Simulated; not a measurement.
# One crystal, many levels of theory: CaHBr (layers cut from the bulk crystal)

Wanted: a ladder of band gaps for CaHBr (layers cut from the bulk crystal), from density functionals to G0W0.

Main program and level: unnamed code; density functionals, hybrids and G0W0, plane waves, PAW.

Report form: the programs' logs are mostly left out.

### Step 1. Starting point

The cell holds 12 atoms: 4 Br, 4 Ca and 4 H. Cell: a = 3.758 Å, b = 3.758 Å, c = 48.500 Å, α = 90.0°, β = 90.0°, γ = 90.0°. It derives from CaHBr. Regions: layer 1, 6 atoms (2 Br, 2 Ca and 2 H); layer 2, 6 atoms (2 Br, 2 Ca and 2 H). Vacuum lies along c.

The structure was relaxed with PBEsol-D3(BJ). At the settings of the band run the largest force is still 0.07 eV/Å. The runs that relaxed it are not among those shown. The Coulomb interaction is cut off across the vacuum.

The logs state that the PAW files were generated under PBE.

### Step 2. PBEsol on the 6×6×1 mesh

Levels along a band path and on the mesh show where this functional puts the band edges.

This step: DFT, PBEsol, plane waves, PAW; PAW set soft_1.

Input file input.yaml:

```yaml
crystal:
  lattice:
    - [3.7578415835, 0.0, 0.0]
    - [0.0, 3.7578415835, 0.0]
    - [0.0, 0.0, 48.5]
  atoms:
    - { symbol: Br, position: [0.0, 0.5, 0.3695835134] }
    - { symbol: Ca, position: [0.5, 0.0, 0.3970131459] }
    - { symbol: H, position: [0.5, 0.5, 0.4230615292] }
    - { symbol: H, position: [0.0, 0.0, 0.4230615292] }
    - { symbol: Ca, position: [0.0, 0.5, 0.4491791566] }
    - { symbol: Br, position: [0.5, 0.0, 0.4750535833] }
    - { symbol: Br, position: [0.0, 0.5, 0.5249464167] }
    - { symbol: Ca, position: [0.5, 0.0, 0.5508208434] }
    - { symbol: H, position: [0.5, 0.5, 0.5769384708] }
    - { symbol: H, position: [0.0, 0.0, 0.5769384708] }
    - { symbol: Ca, position: [0.0, 0.5, 0.6029868541] }
    - { symbol: Br, position: [0.5, 0.0, 0.6304164866] }
  periodic: [true, true, false]
kpoints:
  mp_grid: { grid: [6, 6, 1] }
  band_path:
    path: [[0, 0, 0], [0.5, 0, 0], [0.5, 0.5, 0], [0, 0.5, 0], [0, 0, 0]]
    npoints: 10
hamiltonian:
  xc: pbesol
  pseudopotentials: { kind: paw, paw: { folder: soft_1 }, xc_functional: pbe }
scf:
  occupations: { method: fermi_dirac, width: 0.02 }
  n_extra_bands: 8
output:
  eigenvalues: true
  forces: true
  stress: true
  write_density: true
  write_potential: true
  elf: true
  volumetric_format: npy
```

On the command line:

```console
$ dft run input.yaml --threads 2 --pin off --max-ram 92160MiB --backend cuda --events-out ev --progress --plain --runs-dir out --devices 1 --max-vram 13GiB
```

Run time: 10 s. Hardware: 1 × NVIDIA H100 80GB HBM3 (shared by 6 runs) with 2 threads of AMD EPYC 7R13 (Zen 3), shared host; peak memory 1.2 GiB.

Numbers from this step:

- filled bands: 36
- gap: 3.914 eV
- valence top at: k = (0.000, 0.167, 0.000)
- conduction bottom at: Γ
- least direct gap: 3.992 eV
- cell height: 48.5 Å
- thickness between outer atoms: 12.65 Å
- ionisation potential (top face): 6.737 eV
- electron affinity (top face): 2.823 eV

Over mesh and path the gap is 3.914 eV, from k = (0.000, 0.167, 0.000) to k = Γ. The least direct gap found is 3.992 eV, at k = Γ.

### Step 3. PBEsol+SOC on the 6×6×1 mesh

This run has two-component orbitals with spin-orbit coupling.

This step: DFT, PBEsol with spin-orbit coupling, plane waves, PAW; PAW set soft_1.

input.yaml: that of step 2 with these lines changed.

```diff
@@ -22,10 +22,18 @@
   band_path:
-    path: [[0, 0, 0], [0.5, 0, 0], [0.5, 0.5, 0], [0, 0.5, 0], [0, 0, 0]]
-    npoints: 10
+    path:
+      - [0.0, 0.0, 0.0]
+      - [0.5, 0.0, 0.0]
+      - [0.5, 0.5, 0.0]
+      - [0.0, 0.5, 0.0]
+      - [0.0, 0.1666666667, 0.0]
+    npoints: 1
 hamiltonian:
   xc: pbesol
-  pseudopotentials: { kind: paw, paw: { folder: soft_1 }, xc_functional: pbe }
+  pseudopotentials: { kind: paw_fr, paw: { folder: soft_1 }, xc_functional: pbe }
 scf:
-  occupations: { method: fermi_dirac, width: 0.02 }
-  n_extra_bands: 8
+  occupations: { method: fixed }
+  n_extra_bands: 16
+magnetization:
+  noncollinear: true
+  spin_orbit: true
 output:
```

Elapsed: 15 s, on 1 × NVIDIA H100 80GB HBM3 (shared by 6 runs) with 2 threads; peak memory 1.7 GiB.

Numbers from this step:

| Item | Value |
| --- | --- |
| gap | 3.885 eV |
| valence top at | k = (0.000, 0.167, 0.000) |
| conduction bottom at | Γ |
| least direct gap | 3.942 eV |
| cell height | 48.5 Å |
| thickness between outer atoms | 12.65 Å |
| ionisation potential (top face) | 6.707 eV |
| electron affinity (top face) | 2.821 eV |

Over mesh and listed points the gap is 3.885 eV, from k = (0.000, 0.167, 0.000) to k = Γ. The least direct gap found is 3.942 eV, at k = Γ. PBEsol+SOC against PBEsol: 3.885 − 3.914 = −0.029 eV, with the same mesh, set of files (read in its fully relativistic form for the spin-orbit run) and cutoff, and both edges at the same k points. The spin-orbit run sees mesh and listed points alone, so its gap is an upper bound: the coupling can move an edge off these points, and the change over the zone, its sign included where it is small, is not known.

### Step 4. HSE06 on the 6×6×1 mesh

HSE06 mixes in a quarter of exact exchange at short range.

This step: DFT, HSE06, plane waves, PAW; PAW set soft_1.

input.yaml: that of step 3 with these lines changed.

```diff
@@ -30,17 +30,8 @@
 hamiltonian:
-  xc: pbesol
-  pseudopotentials: { kind: paw_fr, paw: { folder: soft_1 }, xc_functional: pbe }
+  xc: hse06
+  pseudopotentials: { kind: paw, paw: { folder: soft_1 } }
 scf:
   occupations: { method: fixed }
-  n_extra_bands: 16
-magnetization:
-  noncollinear: true
-  spin_orbit: true
+  n_extra_bands: 8
 output:
   eigenvalues: true
-  forces: true
-  stress: true
-  write_density: true
-  write_potential: true
-  elf: true
-  volumetric_format: npy
```

The job ended after 62 s (1 × NVIDIA H100 80GB HBM3 (shared by 6 runs) with 2 threads; peak memory 1.9 GiB).

Numbers from this step:

| Property | Result |
| --- | --- |
| gap | 5.302 eV |
| valence top at | k = (0.000, 0.167, 0.000) |
| conduction bottom at | Γ |
| least direct gap | 5.381 eV |
| ionisation potential (top face) | 7.535 eV |
| electron affinity (top face) | 2.233 eV |
| exact-exchange fraction | 0.25 |

Over mesh and listed points the gap is 5.302 eV, from k = (0.000, 0.167, 0.000) to k = Γ. The least direct gap found is 5.381 eV, at k = Γ. HSE06 against PBEsol: 5.302 − 3.914 = +1.388 eV, with the same mesh, files and cutoff, and both edges at the same k points.

### Step 5. G0W0@PBEsol, 6×6×1 mesh, 814 empty bands, screening to 65 eV, PAW set soft_1 files

G0W0 replaces the xc potential by a self-energy built once from the orbitals of the start. Levels are corrected in the window of bands that the input names, at points of the mesh.

This step: G0W0 on PBEsol, plane waves, PAW; PAW set soft_1.

input.yaml: that of step 4 with these lines changed.

```diff
@@ -21,17 +21,13 @@
   mp_grid: { grid: [6, 6, 1] }
-  band_path:
-    path:
-      - [0.0, 0.0, 0.0]
-      - [0.5, 0.0, 0.0]
-      - [0.5, 0.5, 0.0]
-      - [0.0, 0.5, 0.0]
-      - [0.0, 0.1666666667, 0.0]
-    npoints: 1
 hamiltonian:
-  xc: hse06
-  pseudopotentials: { kind: paw, paw: { folder: soft_1 } }
+  xc: pbesol
+  pseudopotentials: { kind: paw, paw: { folder: soft_1 }, xc_functional: pbe }
 scf:
   occupations: { method: fixed }
-  n_extra_bands: 8
-output:
-  eigenvalues: true
+  convergence: { dr2_threshold: 1.0e-10 }
+gw:
+  n_empty_bands: 814
+  ecut_chi: 65.0
+  qp_bands: [v4, c4]
+  qp_kpoints: band_edges
+  screening: { model: contour_deformation }
```

The job ended after 75 s (1 × NVIDIA H100 80GB HBM3 (shared by 6 runs) with 2 threads; peak memory 4.2 GiB).

This step gave:

| Item | Value |
| --- | --- |
| bands summed | 850 |
| plane waves in the screening matrix | 875 |
| G0W0 gap over the corrected points | 6.588 eV |
| k of the valence top | 0, 0.1667, 0 |
| k of the conduction bottom | 0, 0, 0 |
| starting gap on the mesh | 3.914 eV |
| Z at the valence top | 0.7922 |
| Z at the conduction bottom | 0.8146 |
| least direct G0W0 gap over the corrected points | 6.651 eV |

Over all 10 irreducible mesh points the G0W0 gap is 6.588 eV, from k = (0.000, 0.167, 0.000) to k = Γ. The PBEsol gap of this run on the mesh is 3.914 eV. The two states that bound the G0W0 gap lie that far apart at the start, so the correction of the gap is 6.588 − 3.914 = +2.674 eV. The program's warnings for this run: eigensolver not converged.

### Step 6. The ladder

Each gap is the least one over the points named; times are wall times on shared hosts, not benchmarks. A G0W0 time includes the run's own self-consistent start. Runs with listed points see these and the mesh alone, so an edge that moves elsewhere is missed. Rows marked * are further runs, not shown as steps, whose inputs differ from the G0W0 step on the same start in the columns given; solver thresholds can differ too.

```csv
level,mesh,"files, cutoff","bands summed, screening",points,gap (eV),valence top,conduction bottom,least direct gap (eV),time
PBEsol,6×6×1,"soft_1 PAW, 420 eV",-,mesh and path,3.914,"(0.000, 0.167, 0.000)",Γ,3.992,10 s
PBEsol+SOC,6×6×1,"soft_1 PAW, 420 eV",-,mesh and listed points,3.885,"(0.000, 0.167, 0.000)",Γ,3.942,15 s
HSE06,6×6×1,"soft_1 PAW, 420 eV",-,mesh and listed points,5.302,"(0.000, 0.167, 0.000)",Γ,5.381,62 s
G0W0@PBEsol*,6×6×1,"soft_1 PAW, 420 eV","371, 36 eV",all 10 irreducible mesh points,6.511,"(0.000, 0.167, 0.000)","(-0.500, -0.500, 0.000)",6.596,40 s
G0W0@PBEsol,6×6×1,"soft_1 PAW, 420 eV","850, 65 eV",all 10 irreducible mesh points,6.588,"(0.000, 0.167, 0.000)",Γ,6.651,75 s
```

### Step 7. Summary of results

```yaml
pbesol_over_mesh_and_path: 3.914 eV
pbesol_soc_over_mesh_and_listed_points: 3.885 eV
hse06_over_mesh_and_listed_points: 5.302 eV
g0w0_pbesol_850_bands_6x6x1_over_all_10_irreducible_mesh_points: 6.588 eV
known_limits: finite bands, screening cutoff and k mesh; no spin-orbit coupling in G0W0; screening cutoff under 40 eV in some runs
```

What this shows: The rows run from 3.885 eV (PBEsol+SOC) to 6.588 eV (G0W0@PBEsol (850 bands, 6×6×1)). They differ in bands and screening cutoff of G0W0 and the points over which the gap was sought as well as in level, so only pairs that share these are like for like. PBEsol+SOC against PBEsol: 3.885 − 3.914 = −0.029 eV, with the same mesh, set of files (read in its fully relativistic form for the spin-orbit run) and cutoff, and both edges at the same k points. The spin-orbit run sees mesh and listed points alone, so its gap is an upper bound: the coupling can move an edge off these points, and the change over the zone, its sign included where it is small, is not known. HSE06 against PBEsol: 5.302 − 3.914 = +1.388 eV, with the same mesh, files and cutoff, and both edges at the same k points. G0W0@PBEsol (850 bands, 6×6×1) moves the gap of its own start on the mesh by 6.588 − 3.914 = +2.674 eV, between the same two levels. Both edges that PBEsol shows over mesh and path lie at k points where levels were corrected. Levels at other points were not corrected, so a lower G0W0 gap elsewhere in the zone is not ruled out. What spin-orbit coupling does to the G0W0 levels was not computed, so no sum with the G0W0 gap is formed. For G0W0@PBEsol: from 371 bands and 36 eV to 850 bands and 65 eV the gap moves by 6.588 − 6.511 = +0.077 eV; bands and screening cutoff rise together, so their parts are not told apart. The states that bound the gap change along the series, so no limit is drawn and it is not known. For G0W0@PBEsol (850 bands, 6×6×1): the program's warnings for this run: eigensolver not converged. The G0W0 runs are scalar-relativistic. No pair of G0W0 runs that differ in the mesh alone is shown (6×6×1 is a supercell whose nearest images lie 23 Å apart), so the error from the mesh is not known here. G0W0 is shown with one set of atomic data (soft_1 PAW), so the error from the files is not known here. A screening cutoff under 40 eV is crude: G0W0@PBEsol with 371 bands at 36 eV.

[Paths, hosts, dates, memory and timing lines, banners, echoed tables and standing remarks are left out of the program output.]

[Logs are printed without paths, hosts, clocks, repeated set-up lines and the standing remarks that a program may print on its own settings, such as how far it seeks lower states.]

[Runs of the session that timed out or met a known fault of the program may be left out.]

[Cells called generated may have been cut or substituted from an entry of the Crystallography Open Database or the Materials Project.]

[Hosts, paths, dates, database ids (printed as entryN), source tags and the programs' standing remarks are cut or masked in the printed files.]
